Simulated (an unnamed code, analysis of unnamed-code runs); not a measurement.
# V_S (site 1) (+1) in a 52-atom cell of Li9S3N (Pm-3m), part 2 of 2

Wanted: the geometry of V_S (site 1) at charge +1 in Li9S3N (Pm-3m), and the states that it brings. We take a cell of 52 host atoms with 1 S taken out.

unnamed code; plane-wave PAW DFT, PBEsol; relaxation and single points of a defect supercell at fixed charge in a uniform background.

So far: The starting structure; Relaxation, PBEsol.

## Step 3: Levels and charges at this geometry

Level of this step: plane-wave PAW DFT, PBEsol; single point of a charged defect supercell on the structure relaxed with PBEsol (unnamed code).

This run also reports how far each state near the gap is spread, and the spin density at the nuclei.

qp1_M1.point/input.yaml

```yaml
crystal:
  checkpoint: "../qp1_M1.relax_smeared.run"
  host: checkpoint
total_charge: 1
basis:
  ecutwfc: 420
  xc_grid: 2
hamiltonian:
  xc: pbesol
kpoints:
  mp_grid: { grid: [1, 1, 1] }
magnetization:
  spin_polarized: true
  initial_magnetization: 1
  spin_locking: { lock_magnetization: hard }
scf:
  occupations: { method: fermi_dirac, width: 0.01 }
  max_iter: 100
output:
  forces: true
  eigenvalues: true
  charged_corrections:
    epsilon: 4.54
    static_epsilon: 11.18
    defect_position: [0.25, 0.5, 0.25]
  eigenstates: { localisation: true }
  populations: true
  efg: {}
  band_densities: [{ bands: [v1, v1] }, { bands: [c1, c1] }]
  write_density: true
  write_potential: true
  volumetric_format: npy
checkpoint:
  read: "../qp1_M1.relax_smeared.run"
  write: "../qp1_M1.point.run"
  compress: false
  write_wavefunctions: false
  write_every: 100000
```

The run is started by

```bash
$ dft run input.yaml --threads 4 --pin off --max-ram 7536MiB --backend cpu --events-out ev --progress --plain --runs-dir out
```

Numbers of over 12 decimals in the logs are rounded to 6 here.

Output:

```text
[...]
crystal.checkpoint: the structure is that of <dir>, a `relax` run, at its step 4: its result, under pbesol at a charge of 1 e; 51 atoms read, 0 with a starting moment; crystal.structure_sha256 for this input is
[...]
Crystal: 51 atoms, lattice volume = 649.201 Å³
Basis set: ecut = 420 eV, 12695 PW (Γ), exchange–correlation on 128×128×128 points (8 copies of the dense FFT grid, shifted against one another)
Bands: 148, of which v1, the nominal top of the filled ones, is band 97 counted from 1 (96 counted from 0)
Symmetry: 1 space group operations
[...]
k-points: 1
[...]
Stability of the state it starts from, as read at its close in the collinear treatment: not read negative (Ritz values of 1 − χ₀K, real part plus size of imaginary part, from 1.1 to 1.6, by its mixing steps under no symmetry); [...]
Starting moments: Σ|m| = 1 μB on 51 of 51 sites; this step starts from the density that it was given
[...]
SCF iter   1: F=—  HF=-18610.740166 eV  |F-HF|=—  |Δ(HF+E_count)|=         —  Δρ=1.28e-6 (↑1.20e-6 ↓1.28e-6)  dr2=5.07e-8  dr2_m=1.26e-10  M=1.000 μB ∫|m|=1.111 μB  β_m=0.30  ethr=8.31e-11  ⟨swp⟩=4.0  Hψ=698  notcnv=0
[...]
SCF iter   2: F=-18610.740166 eV  HF=-18610.740166 eV  |F-HF|=4.71e-9  |Δ(HF+E_count)|=  5.53e-10  Δρ=7.43e-7 (↑6.45e-7 ↓7.43e-7)  dr2=1.56e-8  dr2_m=8.20e-11  M=1.000 μB ∫|m|=1.111 μB  ethr=2.63e-11  ⟨swp⟩=6.0  Hψ=1060  notcnv=0
SCF 1 converged in 2 iterations: F = -18610.740166 eV  dr2 = 1.56e-8
[...]
SCF converged after 2 iterations
[...]
Magnetization: 1.0000 μB (97.0000 up, 96.0000 down)
Absolute magnetization: 1.1109 μB (∫|ρ↑−ρ↓|, with the PAW one-centre terms)
[...]
Per-site moments (μB) at R_I (Å): [(0.000741481, 0.850994), (0.000616962, 0.841115), (0.000740498, 0.851058), [... 48 left out ...]
Free energy (F): -18610.740166 eV
[...]
Internal energy: -18610.740166 eV  (E = F + TS)
E sigma→0 (E₀):  -18610.740166 eV
Fermi energy:    4.416433 (↑ 4.940588, ↓ 4.126760) eV
[...]
--- Forces (eV/Å), atoms counted from 1 ---
  atom   1  Li    -0.00078680    -0.00005391    -0.00067054
  atom   2  Li    -0.00072593     0.00070543     0.00029825
  [... 1 atom left out ...]
  atom   4  Li     0.00099718     0.00043362     0.00111324
  atom   5  Li     0.00008756     0.00018052    -0.00039836
  [... 4 atoms left out ...]
  atom  10  Li     0.00042216    -0.00035807     0.00131010
  [... 2 atoms left out ...]
  atom  13  Li    -0.00090979    -0.00094277    -0.00071601
  [... 4 atoms left out ...]
  atom  18  Li     0.00117026     0.00117309    -0.00115103
  [... 3 atoms left out ...]
  atom  22  Li     0.00024183     0.00032921    -0.00050594
  [... 3 atoms left out ...]
  atom  26  Li    -0.00064811     0.00013457     0.00055527
  [... 1 atom left out ...]
  atom  28  Li    -0.00016790     0.00005588     0.00030175
  [... 1 atom left out ...]
  atom  30  Li    -0.00090125    -0.00010640     0.00086738
  [... 5 atoms left out ...]
  atom  36  Li    -0.00063372    -0.00056113     0.00023092
  [... 15 atoms left out ...]
  max |Σ_I F_I| component: 2.03e-5 eV/Å
--- PAW observables at the nuclei: V_zz in 10²¹ V/m², potentials from the cell's mean, atoms counted from 1 ---
  [... 6 lines on atoms farther from the defect left out ...]
  atom   4  Li V_zz =    -0.346401   η = 0.4680   by run symmetry: allowed
            electrostatic potential = -165.685824 V   contact ρ = 93.125396 e/Å³   contact ρ_s (e/Å³): all electrons +0.038638, valence +0.036701
  atom   5  Li V_zz =    -0.346677   η = 0.4679   by run symmetry: allowed
[...]
atom  10  Li V_zz =    -0.346462   η = 0.4678   by run symmetry: allowed
[...]
atom  13  Li V_zz =    -0.346420   η = 0.4672   by run symmetry: allowed
[...]
atom  18  Li V_zz =    -0.346364   η = 0.4663   by run symmetry: allowed
[...]
atom  22  Li V_zz =    -0.346635   η = 0.4688   by run symmetry: allowed
[...]
atom  26  Li V_zz =    +0.012197   η = 0.0066   by run symmetry: allowed
[...]
atom  28  Li V_zz =    +0.012192   η = 0.0030   by run symmetry: allowed
[...]
atom  30  Li V_zz =    -0.346468   η = 0.4677   by run symmetry: allowed
[...]
atom  36  Li V_zz =    -0.346480   η = 0.4680   by run symmetry: allowed
[...]
--- Charged-cell corrections in eV (Makov–Payne, q = +1.000 e, ε = 4.540 of the electrons, 11.180 with the ions) ---
[...]
E_corr1          = +0.529021  (monopole, q²α_M/2εL)
  F Makov-Payne    = n/a  (the rows are of the electrons' constant alone; dft place-levels tells what screens the charge)
[...]
--- Band table (eV) ---
[...]
--- Löwdin populations: 51 sites ---
  site symbol       q [e]    m [muB]
     0     Li      2.3635     0.0012
     1     Li      2.3642     0.0012
  [... 1 atom left out ...]
     3     Li      2.3804     0.0544
     4     Li      2.3803     0.0543
  [... 4 atoms left out ...]
     9     Li      2.3805     0.0546
  [... 2 atoms left out ...]
    12     Li      2.3805     0.0546
  [... 4 atoms left out ...]
    17     Li      2.3807     0.0549
  [... 3 atoms left out ...]
    21     Li      2.3802     0.0541
  [... 3 atoms left out ...]
    25     Li      2.3696     0.0349
  [... 1 atom left out ...]
    27     Li      2.3696     0.0349
  [... 1 atom left out ...]
    29     Li      2.3804     0.0545
  [... 5 atoms left out ...]
    35     Li      2.3804     0.0544
  [... 15 atoms left out ...]
  spilling = 0.017330 (of n_electrons = 193.000000)
--- Band densities, each state counted as filled ---
  window                                       electrons  max residual (eV)  cut levels
  bands: [v1, v1]                    1.000000 + 1.000000             7.6e-5           0
  bands: [c1, c1]                    1.000000 + 1.000000             1.1e-5           0
```

Run time: 11 s. Hardware: 4 threads of Intel Xeon Platinum 8259CL at 2.50GHz (Skylake/Cascade Lake), shared host; peak memory 0.95 GiB.

From eigenstates.tsv, first k-point; energies on the run's zero. The participation number counts the atoms that a state is spread over, of 51; bands count from 0.

```tsv
spin	band	energy (eV)	occupation	participation	largest share on	share
down	90	3.099	1.00	6.2	N49	0.28
down	91	3.159	1.00	11.9	N49	0.14
down	92	3.164	1.00	11.8	N51	0.14
down	93	3.327	1.00	12.5	N49	0.14
down	94	3.377	1.00	10.3	N48	0.20
down	95	3.377	1.00	10.3	N49	0.20
down	96	4.869	0.00	21.4	Li18	0.07
down	97	5.989	0.00	42.6	Li15	0.03
down	98	6.190	0.00	44.4	Li4	0.03
down	99	6.579	0.00	37.6	Li25	0.07
down	100	7.626	0.00	37.0	Li26	0.06
up	91	3.150	1.00	12.5	N51	0.14
up	92	3.160	1.00	11.9	N49	0.14
up	93	3.323	1.00	12.5	N49	0.14
up	94	3.376	1.00	10.0	N48	0.20
up	95	3.376	1.00	10.0	N49	0.20
up	96	3.964	1.00	17.8	Li18	0.08
up	97	5.918	0.00	42.7	Li15	0.03
up	98	6.011	0.00	45.1	Li22	0.03
up	99	6.511	0.00	35.7	Li25	0.07
up	100	7.070	0.00	14.6	Li26	0.14
up	101	7.214	0.00	17.4	Li18	0.08
```

Under PBEsol at the zone centre alone, the highest filled state is spin up, spread over 18 of 51 atoms, and the lowest empty one, 0.91 eV above it, is spin down, spread over 21 of 51 atoms.

Valence electrons by atom (Löwdin), nearest atoms first, with the excess over far atoms of the same element, which can also hold differences between inequivalent host sites (the log counts sites from 0):

```tsv
atom	distance from the centre (Å)	electrons	excess
Li36	2.58	2.380	0.018
Li5	2.59	2.380	0.017
Li30	2.59	2.380	0.018
Li4	2.59	2.380	0.018
Li18	2.59	2.381	0.018
Li13	2.60	2.380	0.018
Li10	2.60	2.380	0.018
Li22	2.61	2.380	0.017
```

The atoms' spheres hold 0.11 of the 1 μB, none over 0.02 μB.

Isotropic hyperfine couplings from the contact spin densities (Fermi contact term with core polarisation, no dipolar part), the largest:

```tsv
atom	isotope	distance from the centre (Å)	contact spin density (e/Å³)	A (MHz)
S45	33S	5.45	0.364	18.6
S46	33S	5.45	0.364	18.5
Li25	7Li	6.09	0.0398	10.2
Li27	7Li	6.09	0.0398	10.2
Li18	7Li	2.59	0.0389	10.0
Li13	7Li	2.60	0.0387	10.0
Li10	7Li	2.60	0.0387	10.0
Li4	7Li	2.59	0.0386	9.9
Li30	7Li	2.59	0.0386	9.9
Li36	7Li	2.58	0.0386	9.9
```

Spin density in the ac plane at fractional y = 0.500, through the centre, with atoms of Li and S and N within 0.45 Å of it.

Values in units of 1e-2 e/Å³, 13 rows by 16 columns, each cell a mean:
```
 0.1  0.2  0.2  0.1  0.4  0.2  0.0 -0.3 -0.5  0.0  0.1  0.0  0.0  0.0  0.1  0.3
 0.0  0.0  0.0  0.1  0.2  0.1  0.0 -0.1  0.0  0.1  0.1  0.0  0.0  0.0  0.1  0.0
 0.0  0.0  0.1  0.1  0.1  0.1  0.0  0.0  0.0  0.0  0.0  0.0  0.0  0.1  0.0  0.0
 0.0  0.0  0.1  0.1  0.1  0.1  0.0  0.0  0.0  0.0  0.0  0.0  0.0  0.0  0.0  0.0
 0.0  0.0  0.1  0.1  0.1  0.1  0.0  0.0  0.0  0.0  0.1  0.0  0.0  0.0  0.1  0.0
-0.3  0.0  0.1  0.4  0.1  0.1  0.1  0.0  0.2  0.1  0.0  0.0  0.0  0.1  0.1 -0.2
-0.7 -0.2  0.1  0.4  0.6  0.8  0.8  0.5  0.2  0.0  0.0  0.0  0.0  0.0 -0.1 -0.6
-0.2  0.3  0.9  1.6  2.0  2.1  1.8  1.2  0.4  0.0  0.0  0.0  0.0  0.0  0.0 -0.1
 0.2  1.0  2.0  2.6  2.9  2.8  2.3  1.3  0.3  0.0  0.1  0.1  0.1  0.1  0.1  0.2
 0.6  1.8  2.6  3.1  3.1  2.8  2.2  1.1  0.2  0.2  0.1  0.1  0.1  0.1  0.2  0.3
 1.0  2.0  2.7  3.0  2.9  2.4  1.6  0.5  0.3  0.2  0.1  0.1  0.1  0.1  0.0  0.1
 1.0  1.8  2.2  2.3  2.0  1.4  0.6  0.0  0.0  0.0  0.0  0.0  0.0  0.0  0.0  0.2
 0.5  1.0  1.1  1.0  0.7  0.2  0.0 -0.5 -0.5 -0.2  0.0  0.0  0.0  0.0  0.0  0.1
```
Columns run along a (9.4 Å), rows up along c (9.4 Å). Atoms in or near the plane, at fractional coordinates: Li at (0.22, 0.51), Li at (0.71, 0.00), Li at (0.99, 0.28), Li at (0.50, 0.78), Li at (0.98, 0.98), Li at (0.52, 0.52), Li at (0.28, 0.99), Li at (0.78, 0.50), Li at (0.00, 0.71), Li at (0.51, 0.22), S at (0.75, 0.75), N at (0.00, 0.50), N at (0.50, 0.00).

Valence density in the ac plane at fractional y = 0.500, through the centre, with atoms of Li and S and N within 0.45 Å of it. It is the smooth field of the valence electrons, not physical close to the nuclei.

Ten steps, logarithmic in the rise over the least value, from '0' (0.0 e/Å³) to '9' (8.1 e/Å³), each cell a mean:
```
83000279734677642687200179
30011144223565421231111146
00111000112333211122332211
00110000011135411234543210
11000000000389622355554211
75100000000488423553454214
97100000000243123554553238
73100000000100123455532137
22211000011000112344321112
44321111111001211222111123
76533674100038741112552246
87536994000179830016984357
76425751000156410027862467
54211100000000001112312356
32100000000000011100001233
52000000000000011000001123
95000000000001110000000148
83000000000037620000000169
20000000000279830000000134
00000000000267410000000010
00000000000122221100001110
00000000001234432100001100
31000013422467653256310002
84000169833678753699400048
```
Columns run along a (9.4 Å), rows up along c (9.4 Å). Atoms in or near the plane, at fractional coordinates: Li at (0.22, 0.51), Li at (0.71, 0.00), Li at (0.99, 0.28), Li at (0.50, 0.78), Li at (0.98, 0.98), Li at (0.52, 0.52), Li at (0.28, 0.99), Li at (0.78, 0.50), Li at (0.00, 0.71), Li at (0.51, 0.22), S at (0.75, 0.75), N at (0.00, 0.50), N at (0.50, 0.00).

Electrostatic potential energy in the ac plane at fractional y = 0.500, through the centre, with atoms of Li and S and N within 0.45 Å of it. With pseudopotentials it is smooth inside the atoms' cores, unlike the true potential.

Ten even steps from '_' (-34 eV) to '@' (8 eV), each cell a mean:
```
::**%%@@@@##::__--%%@@==____++@@%%==..--##@@@@##--__
**%%@@@@@@%%++++##@@@@%%++##@@@@%%##**%%@@@@@@##++==
%%@@@@@@@@@@%%%%@@@@@@@@@@@@@@@@@@@@@@@@@@@@@@%%%%%%
@@@@@@@@@@@@@@@@@@@@@@@@##++**%%@@@@%%**++**%%@@@@@@
##%%%%@@@@@@@@@@@@@@@@##::__--##@@%%==____::##@@@@%%
--==##@@@@@@@@@@@@@@%%++....++%%%%++__::....##@@%%++
__--%%@@@@@@@@@@@@@@@@##++**%%@@%%==__..__==%%%%**..
--**@@@@@@@@@@@@@@@@@@@@%%%%@@@@%%**::::++%%@@%%**--
%%@@@@@@@@@@@@@@@@@@@@@@@@@@%%@@@@%%%%%%@@@@@@@@%%##
@@@@@@@@@@%%##%%@@@@@@@@%%##**##%%@@@@@@%%%%%%@@@@@@
..--%%@@##--::++%%@@@@%%++::::++%%@@@@##====##@@@@++
__..##%%==__..++%%@@@@##--__..**%%@@%%--__::**@@**__
__==@@%%++--==##@@@@@@##==--++%%@@@@##--..==%%@@==__
**@@@@@@%%##%%@@@@@@@@%%%%%%%%@@@@@@%%****%%@@@@%%++
@@@@@@@@@@@@@@@@@@@@@@@@@@@@@@@@@@@@@@@@@@@@@@@@@@@@
++##%%@@@@@@@@@@@@@@@@@@@@@@@@@@@@@@@@@@@@@@@@@@@@**
..++%%@@@@@@@@@@@@@@@@@@%%####%%@@@@@@@@@@@@@@%%**..
::**%%@@@@@@@@@@@@@@@@%%**----**@@@@@@@@@@@@@@%%==..
**%%@@@@@@@@@@@@@@@@@@##--__::##@@@@@@@@@@@@@@%%**++
@@@@@@@@@@@@@@@@@@@@@@##----**%%@@@@@@@@@@@@@@@@%%%%
@@@@@@@@@@@@@@@@@@@@@@%%%%%%@@@@@@@@@@@@@@@@@@@@@@@@
%%%%@@@@@@@@@@%%%%@@@@@@@@%%@@@@@@@@%%%%%%@@@@@@@@@@
**##%%@@@@@@%%++++%%@@@@==..--%%@@%%++==**%%@@@@%%**
::++%%@@@@%%==..::**@@++____..%%%%++__..++%%@@%%++..
```
Columns run along a (9.4 Å; values clipped at the 3rd and 97th percentile), rows up along c (9.4 Å). Atoms in or near the plane, at fractional coordinates: Li at (0.22, 0.51), Li at (0.71, 0.00), Li at (0.99, 0.28), Li at (0.50, 0.78), Li at (0.98, 0.98), Li at (0.52, 0.52), Li at (0.28, 0.99), Li at (0.78, 0.50), Li at (0.00, 0.71), Li at (0.51, 0.22), S at (0.75, 0.75), N at (0.00, 0.50), N at (0.50, 0.00).

From the caveats of place-levels on the PBEsol run of this state at the zone centre alone, each cut to its opening words:

- charge +1 (1 μB): it parts from the run at its places by a charge that spreads by about 1.4 Å along one vector (1.3 Å or more is wide), by its potential at epsilon 4.54, taken [...]
- charge +1 (1 μB): its only k-point is the zone centre, where a defect's energies can be off by tenths of an eV or more
- charge +1 (1 μB): its alignment with the host at atomic sites is doubtful: the mean over the far sites moves by +0.0601 eV from their farther parts to their nearer, more than [...]

## Step 4: Results

```yaml
charge: +1
total_moment: 1.00 μB, locked in the input
energy_gained_in_the_first_finished_relaxation_of_this_state_as_set_up: 1.15 eV, from the randomly displaced start
largest_displacement_from_the_ideal_sites: 0.21 Å
atoms_nearest_to_the_centre: Li 2.58, Li 2.59, Li 2.59, Li 2.59, Li 2.59, Li 2.60, Li 2.60, Li 2.61 Å
highest_filled_state_at_the_first_k_point: spin up, spread over 18 of 51 atoms
lowest_empty_state_at_the_first_k_point: 0.91 eV above it, spin down, spread over 21 of 51 atoms
```

**Reading.** At charge +1 the cell relaxes by 1.15 eV from its start (a figure that depends in part on that start) in its first finished relaxation; after the last one (PBEsol) atoms stand up to 0.21 Å from the ideal sites; at the first k-point the highest filled state is spread over 18 of 51 atoms and the lowest empty one lies 0.91 eV above it. place-levels (PBEsol) holds charge +1 at 1 μB. The energy fell by 1.151 eV from the randomly displaced start; against the sites as typed, Li26 ends farthest off, by 0.21 Å, once the mean shift is taken out. Against a neutral run at the same places, place-levels reads the difference in charge as wide (1.37 Å where it is widest against the cell, wide from 1.34 Å); the carrier so read can be that of either run. Under PBEsol the spin or a carrier reads as spread out; as far as it is, those hyperfine couplings shrink as the cell grows and aren't those of a centre alone. What this leaves open: sampling at the zone centre alone can move energies of charged and open-shell states by tenths of an eV or more in cells of this size; PBEsol makes the gap too small and tends to spread out bound carriers.

[Logs are printed without paths, hosts, clocks, repeated set-up lines and the standing remarks that a program may print on its own settings, such as how far it seeks lower states.]

[Hosts, paths, dates, database ids (printed as entryN), source tags and the programs' standing remarks are cut or masked in the printed files.]

[A defect's name tells the site on which it was built; relaxed atoms can leave that site.]

[For some hosts the program warned that the k-mesh of the response run may be too coarse for force constants and the static dielectric constant; such warnings are not shown here.]
